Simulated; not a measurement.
# From PBE to G0W0: InSe (layers cut from the bulk crystal)

How far does one-shot GW move the PBE gap of InSe (layers cut from the bulk crystal)?

Calculated with an electronic-structure code; PBE, then G0W0 on it, plane waves, PAW.

Report form: the programs' logs are mostly left out.

### Step 1. The starting structure

The cell holds 12 atoms: 6 Se and 6 In. Its edges and angles: a = 4.047 Å, b = 4.047 Å, c = 73.900 Å, α = 90.0°, β = 90.0°, γ = 120.0°. It derives from InSe. Regions: layer 1, 4 atoms (2 Se and 2 In); layer 2, 4 atoms (2 Se and 2 In); layer 3, 4 atoms (2 Se and 2 In). Vacuum lies along c.

The start is a generated structure, not a measured one. At the settings of the band run the largest force is still 0.08 eV/Å. The default PAW set here is soft_2. Its files were made with PBE. The Coulomb interaction is cut off across the vacuum.

### Step 2. Relaxation

A relaxation at this level of theory: leftover forces would pass straight into the levels.

This step: DFT, PBE-D3(BJ), plane waves, PAW.

File input.yaml:

```yaml
crystal:
  lattice:
    - [4.0473293151, 0.0, 0.0]
    - [-2.0236646575, 3.5050900044, 0.0]
    - [0.0, 0.0, 73.9]
  atoms:
    - { symbol: Se, position: [0.33333333, 0.66666666, 0.3419528474] }
    - { symbol: In, position: [0.66666667, 0.33333334, 0.358956825] }
    - { symbol: In, position: [0.66666667, 0.33333334, 0.3967662489] }
    - { symbol: Se, position: [0.33333333, 0.66666666, 0.4137702264] }
    - { symbol: Se, position: [0.66666667, 0.33333334, 0.4640874548] }
    - { symbol: In, position: [0.0, 0.0, 0.4810945082] }
    - { symbol: In, position: [0.0, 0.0, 0.5189054918] }
    - { symbol: Se, position: [0.66666667, 0.33333334, 0.5359125452] }
    - { symbol: Se, position: [0.33333333, 0.66666666, 0.5862297736] }
    - { symbol: In, position: [0.66666667, 0.33333334, 0.6032337511] }
    - { symbol: In, position: [0.66666667, 0.33333334, 0.641043175] }
    - { symbol: Se, position: [0.33333333, 0.66666666, 0.6580471526] }
  periodic: [true, true, false]
kpoints:
  mp_grid: { grid: [6, 6, 1] }
hamiltonian:
  xc: pbe
  dispersion: d3bj
scf:
  occupations: { method: fermi_dirac, width: 0.02 }
relax:
  f_tol: 0.01
  max_steps: 100
  cell: {}
```

Command:

```bash
$ dft run input.yaml --threads 3 --pin off --max-ram 92160MiB --backend cuda --events-out ev --progress --plain --runs-dir out --devices 1 --max-vram 13GiB
```

Wall time 31 s (1 × NVIDIA H100 80GB HBM3 (shared by 6 runs) with 3 threads of AMD EPYC 7R13 (Zen 3), shared host); peak memory 1.2 GiB.

The steps of the relaxation:

```csv
step,energy less that of the first step (eV),largest force component (eV/Å),volume (Å³)
1,0.0000,0.2465,1048.36
2,-0.0109,0.3215,1030.92
3,-0.0851,0.0496,1035.36
4,-0.1192,0.0377,1034.64
5,-0.1408,0.0222,1036.51
6,-0.1442,0.0149,1041.03
7,-0.1448,0.0034,1041.66
8*,-0.1443,0.0034,1041.66
```

Relaxation steps marked * repeat the geometry before them on a plane-wave basis chosen anew for their cell, so energy and pressure can jump there.

Forces are held to the 12 operations that the run works with; a distortion that breaks them can't arise in this run.

```csv
cell as run,before,after,change
a (Å),4.047,4.034,-0.3 %
b (Å),4.047,4.034,-0.3 %
```

The atoms that moved most (Å, along periodic axes as changes of fractional coordinates times the final cell, across vacuum about the mean position):

```csv
atom,dx,dy,dz,length
Se9,0.000,0.000,-0.742,0.742
Se4,0.000,0.000,0.742,0.742
In11,0.000,0.000,-0.712,0.712
In2,0.000,0.000,0.712,0.712
In10,0.000,0.000,-0.712,0.712
In3,0.000,0.000,0.712,0.712
Se12,0.000,0.000,-0.679,0.679
Se1,0.000,0.000,0.679,0.679
```

### Step 3. Bands along the symmetry lines

Levels along a band path, at the cheap level, show where the edges lie and whether the meshes to come will hold them.

This step: DFT, PBE, plane waves, PAW.

The cell differs from the one that the last finished run ended in (c 73.900 → 67.200 Å).

File input.yaml:

```yaml
crystal:
  lattice:
    - [4.0343717176, 0.0, 0.0]
    - [-2.0171858588, 3.4938683957, 0.0]
    - [0.0, 0.0, 67.2]
  atoms:
    - { symbol: Se, position: [0.3333333333, 0.6666666667, 0.3362946616] }
    - { symbol: In, position: [0.6666666667, 0.3333333333, 0.3554941913] }
    - { symbol: In, position: [0.6666666667, 0.3333333333, 0.3970705408] }
    - { symbol: Se, position: [0.3333333333, 0.6666666667, 0.4162101768] }
    - { symbol: Se, position: [0.6666666667, 0.3333333333, 0.4601272497] }
    - { symbol: In, position: [0.0, 0.0, 0.4792241869] }
    - { symbol: In, position: [0.0, 0.0, 0.5207758131] }
    - { symbol: Se, position: [0.6666666667, 0.3333333333, 0.5398727503] }
    - { symbol: Se, position: [0.3333333333, 0.6666666667, 0.5837898232] }
    - { symbol: In, position: [0.6666666667, 0.3333333333, 0.6029294592] }
    - { symbol: In, position: [0.6666666667, 0.3333333333, 0.6445058087] }
    - { symbol: Se, position: [0.3333333333, 0.6666666667, 0.6637053384] }
  periodic: [true, true, false]
kpoints:
  mp_grid: { grid: [6, 6, 1] }
  band_path:
    path:
      - [0, 0, 0]
      - [0.5, 0, 0]
      - [0.3333333333333, 0.3333333333333, 0]
      - [0, 0, 0]
    npoints: 10
hamiltonian:
  xc: pbe
scf:
  occupations: { method: fermi_dirac, width: 0.02 }
  n_extra_bands: 8
output:
  eigenvalues: true
  forces: true
  stress: true
  write_density: true
  write_potential: true
  elf: true
  volumetric_format: npy
```

The job ended after 12 s (1 × NVIDIA H100 80GB HBM3 (shared by 6 runs) with 3 threads; peak memory 1.4 GiB).

Numbers from this step:

| Property | Result |
| --- | --- |
| filled bands | 87 |
| gap | 0.7836 eV |
| valence top at | k = (0.100, 0.000, 0.000) |
| conduction bottom at | Γ |
| least direct gap | 0.8419 eV |
| cell height | 67.2 Å |
| thickness between outer atoms | 22.00 Å |
| ionisation potential (top face) | 5.480 eV |
| electron affinity (top face) | 4.696 eV |

The gap is indirect, with the least direct gap 0.06 eV higher.

The electronic bands at the labelled points (eV, zero at the top of the highest nominally filled band):

```csv
point,band 84,band 85,band 86,band 87,band 88,band 89,band 90,band 91
Γ,-0.87,-0.87,-0.61,-0.06,0.78,1.33,1.75,2.31
halfway,-1.34,-0.72,-0.54,-0.39,2.06,2.15,2.29,2.33
M,-1.75,-1.48,-1.41,-1.28,1.46,1.55,1.78,1.79
halfway,-1.73,-1.43,-1.37,-1.32,1.97,2.13,2.14,2.23
K,-1.77,-1.61,-1.49,-1.38,1.94,2.05,2.08,2.54
halfway,-1.63,-0.69,-0.60,-0.52,2.38,2.49,2.58,2.76
Γ,-0.87,-0.87,-0.61,-0.06,0.78,1.33,1.75,2.31
```

Valence density in the ca plane at fractional y = 0.333, with atoms of In and Se within 0.2 Å of it. It is the smooth field of the valence electrons, not physical close to the nuclei.

Values in e/Å³, 6 rows by 16 columns, each cell a mean:
```
 0  0  0  0  0  0  0  0  1  0  0  1  0  0  0  1
 0  0  0  0  0  0  0  0  6  3  1  7  1  0  0 13
 0  0  0  0  0  0  0  0  4  2  1  5  1  0  0  7
 0  0  0  0  0  0  0  0  0  0  0  0  0  0  0  0
 0  0  0  0  0  0  0  0  0  0  0  0  0  0  0  0
 0  0  0  0  0  0  0  0  0  0  0  0  0  0  0  0
```
Columns run along c (16.0 Å, from fractional 0.23 to 0.46 of the cell), rows up along a (4.0 Å). Atoms in or near the plane, at fractional coordinates: In at (0.36, 0.67), In at (0.40, 0.67), Se at (0.46, 0.67).

Electrostatic potential energy in the ca plane at fractional y = 0.333, with atoms of In and Se within 0.2 Å of it. With pseudopotentials it is smooth inside the atoms' cores, unlike the true potential.

Ten even steps from '0' (-46 eV) to '9' (0 eV), each cell a mean:
```
99999999999999999999988767899876688999999987
99999999999999999999974213788731247899999744
99999999999999999999861000488400016899998556
99999999999999999999850000377300005899997567
99999999999999999999862001588510026899998556
99999999999999999999985324788742358999999755
99999999999999999999988778899887788999999987
99999999999999999999888889999998888899999999
99999999999999999998889999999999998889999999
99999999999999999998889999999999998889999999
99999999999999999999988889999998888899999999
```
Columns run along c (16.0 Å, from fractional 0.23 to 0.46 of the cell; values clipped at the 3rd and 97th percentile), rows up along a (4.0 Å). Atoms in or near the plane, at fractional coordinates: In at (0.36, 0.67), In at (0.40, 0.67), Se at (0.46, 0.67).

### Step 4. The quasiparticle correction

Now the one-shot GW correction: screening in the RPA, then the self-energy of the levels asked for.

This step: G0W0 on PBE, plane waves, PAW.

input.yaml, the sections that differ from step 3:

```yaml
kpoints:
  mp_grid: { grid: [6, 6, 1] }
scf:
  occupations: { method: fixed }
  convergence: { dr2_threshold: 1.0e-10 }
gw:
  n_empty_bands: 1259
  ecut_chi: 70.0
  qp_bands: [v4, c4]
  qp_kpoints: band_edges
  screening: { model: contour_deformation }
# crystal, hamiltonian: as in step 3
# output: removed
```

The job ended after 3.4 min (1 × NVIDIA H100 80GB HBM3 (shared by 6 runs) with 3 threads; peak memory 6.7 GiB; 5.3 min of CPU time).

This step gave:

```
bands summed                                 : 1346
plane waves in the screening matrix          : 1261
q-points in the mesh                         : 36
G0W0 gap on the mesh                         : 1.359 eV
k of the valence top                         : 0, 0, 0
k of the conduction bottom                   : 0, 0, 0
starting gap on the mesh                     : 0.8419 eV
Z at the valence top                         : 0.7525
Z at the conduction bottom                   : 0.7758
least direct G0W0 gap on the computed points : 1.359 eV
```

The gap on the mesh goes from 0.84 eV to 1.36 eV, a correction of +0.52 eV. Between the two edge states, bare exchange in place of the xc potential would open the gap by 4.07 eV, and correlation takes back 3.55 eV. The start differs from the 0.78 eV found before because this mesh misses an edge.

Limits: finite bands, cutoff and mesh; coarse mesh for a sheet; no spin-orbit coupling. v1 is the top filled band, c1 the lowest empty one. The levels before and after the correction (eV, zero at the valence-band top of each column):

```csv
,conduction bottom,valence top
Kohn-Sham,0.84,0.00
G0W0,1.36,0.00
```

```csv
,level,occupation,energy (eV)
Kohn-Sham,Γ v4-v3,2,-0.817
Kohn-Sham,Γ v2,2,-0.551
Kohn-Sham,Γ v1,2,0.000
Kohn-Sham,Γ c1,0,0.842
Kohn-Sham,Γ c2,0,1.389
Kohn-Sham,Γ c3,0,1.809
Kohn-Sham,Γ c4,0,2.364
G0W0,Γ v4-v3,2,-0.988
G0W0,Γ v2,2,-0.760
G0W0,Γ v1,2,0.000
G0W0,Γ c1,0,1.359
G0W0,Γ c2,0,2.062
G0W0,Γ c3,0,2.519
G0W0,Γ c4,0,3.046
```

The parts of the quasiparticle energy at the two band edges (eV; QP = start + Σx + Σc − Vxc):

```csv
run,edge,start,Σx,Σc,Vxc,Z,QP
G0W0,valence top,-5.54,-15.22,0.85,-14.08,0.75,-5.82
G0W0,conduction bottom,-4.70,-10.68,-2.70,-13.61,0.78,-4.46
```

The mesh misses an edge: the PBE gap is 0.84 eV on it and 0.78 eV over path and its own mesh together. Taking the shift of +0.52 eV as rigid gives 1.30 eV for the zone.

### Step 5. Spin-orbit coupling

Spin-orbit coupling can split or shift the edges; a non-collinear run measures by how much.

This step: DFT, PBE with spin-orbit coupling, plane waves, PAW.

input.yaml: that of step 4 with these lines changed.

```diff
@@ -21,2 +21,9 @@
   mp_grid: { grid: [6, 6, 1] }
+  band_path:
+    path:
+      - [0.0, 0.0, 0.0]
+      - [0.5, 0.0, 0.0]
+      - [0.3333333333, 0.3333333333, 0.0]
+      - [0.1, 0.0, 0.0]
+    npoints: 1
 hamiltonian:
@@ -24,9 +31,10 @@
 scf:
-  occupations: { method: fixed }
-  convergence: { dr2_threshold: 1.0e-10 }
-gw:
-  n_empty_bands: 1259
-  ecut_chi: 70.0
-  qp_bands: [v4, c4]
-  qp_kpoints: band_edges
-  screening: { model: contour_deformation }
+  occupations: { method: fermi_dirac, width: 0.02 }
+  n_extra_bands: 16
+magnetization:
+  noncollinear: true
+  spin_orbit: true
+output:
+  eigenvalues: true
+  forces: true
+  stress: true
```

Wall time 12 s (1 × NVIDIA H100 80GB HBM3 (shared by 6 runs) with 3 threads); peak memory 1.7 GiB.

Numbers from this step:

```yaml
gap: 0.7706 eV
valence_top_at: k = (0.100, 0.000, 0.000)
conduction_bottom_at: Γ
least_direct_gap: 0.8145 eV
cell_height: 67.2 Å
thickness_between_outer_atoms: 22.00 Å
ionisation_potential_top_face: 5.457 eV
electron_affinity_top_face: 4.687 eV
```

The gap stands −0.01 eV against PBE.

With spin-orbit coupling the PBE gap goes from 0.784 eV to 0.771 eV, a change of −0.013 eV, read at the same corners and edge points and on the mesh. Added to the G0W0 gap, 1.301 eV (1.359 eV on the mesh, less 0.058 eV for edges off it), it gives 1.288 eV.

### Step 6. What came out

| Item | Value |
| --- | --- |
| PBE gap | 0.78 eV, indirect |
| G0W0 gap on the mesh | 1.36 eV, from k = Γ to k = Γ |
| G0W0 gap over the zone (rigid shift) | 1.30 eV |
| with the spin-orbit change | 1.29 eV |
| GW settings | 6×6×1 mesh, 1259 empty bands, screening to 70 eV |
| known limits | not at the basis limit; coarse mesh for a sheet |

In words: The correction moves the gap on the mesh from 0.84 eV to 1.36 eV (+0.52 eV): the valence edge shifts by −0.28 eV and the conduction edge by +0.23 eV on the run's own scale; in a sheet such absolute shifts are far from their band limit. Z is 0.75 and 0.78 at the edges, as usual for well-defined quasiparticles. The GW step took 3.4 min, about 17 times the 12 s of the PBE step. The run is at finite bands, cutoff and mesh; with a second rung (590 bands and 38 eV gave 1.34 eV, 1346 bands and 70 eV 1.36 eV), a line in one over the bands estimates the limit at 1.38 eV on this mesh. The mesh in the plane is coarse for a sheet; gap and any exciton binding can still move on denser ones.

[Paths, hosts, dates, memory and timing lines, banners, echoed tables and standing remarks are left out of the program output.]

[Logs are printed without paths, hosts, clocks, repeated set-up lines and the standing remarks that a program may print on its own settings, such as how far it seeks lower states.]

[Runs of the session that timed out or met a known fault of the program may be left out.]

[Cells called generated may have been cut or substituted from an entry of the Crystallography Open Database or the Materials Project.]

[Hosts, paths, dates, database ids (printed as entryN), source tags and the programs' standing remarks are cut or masked in the printed files.]
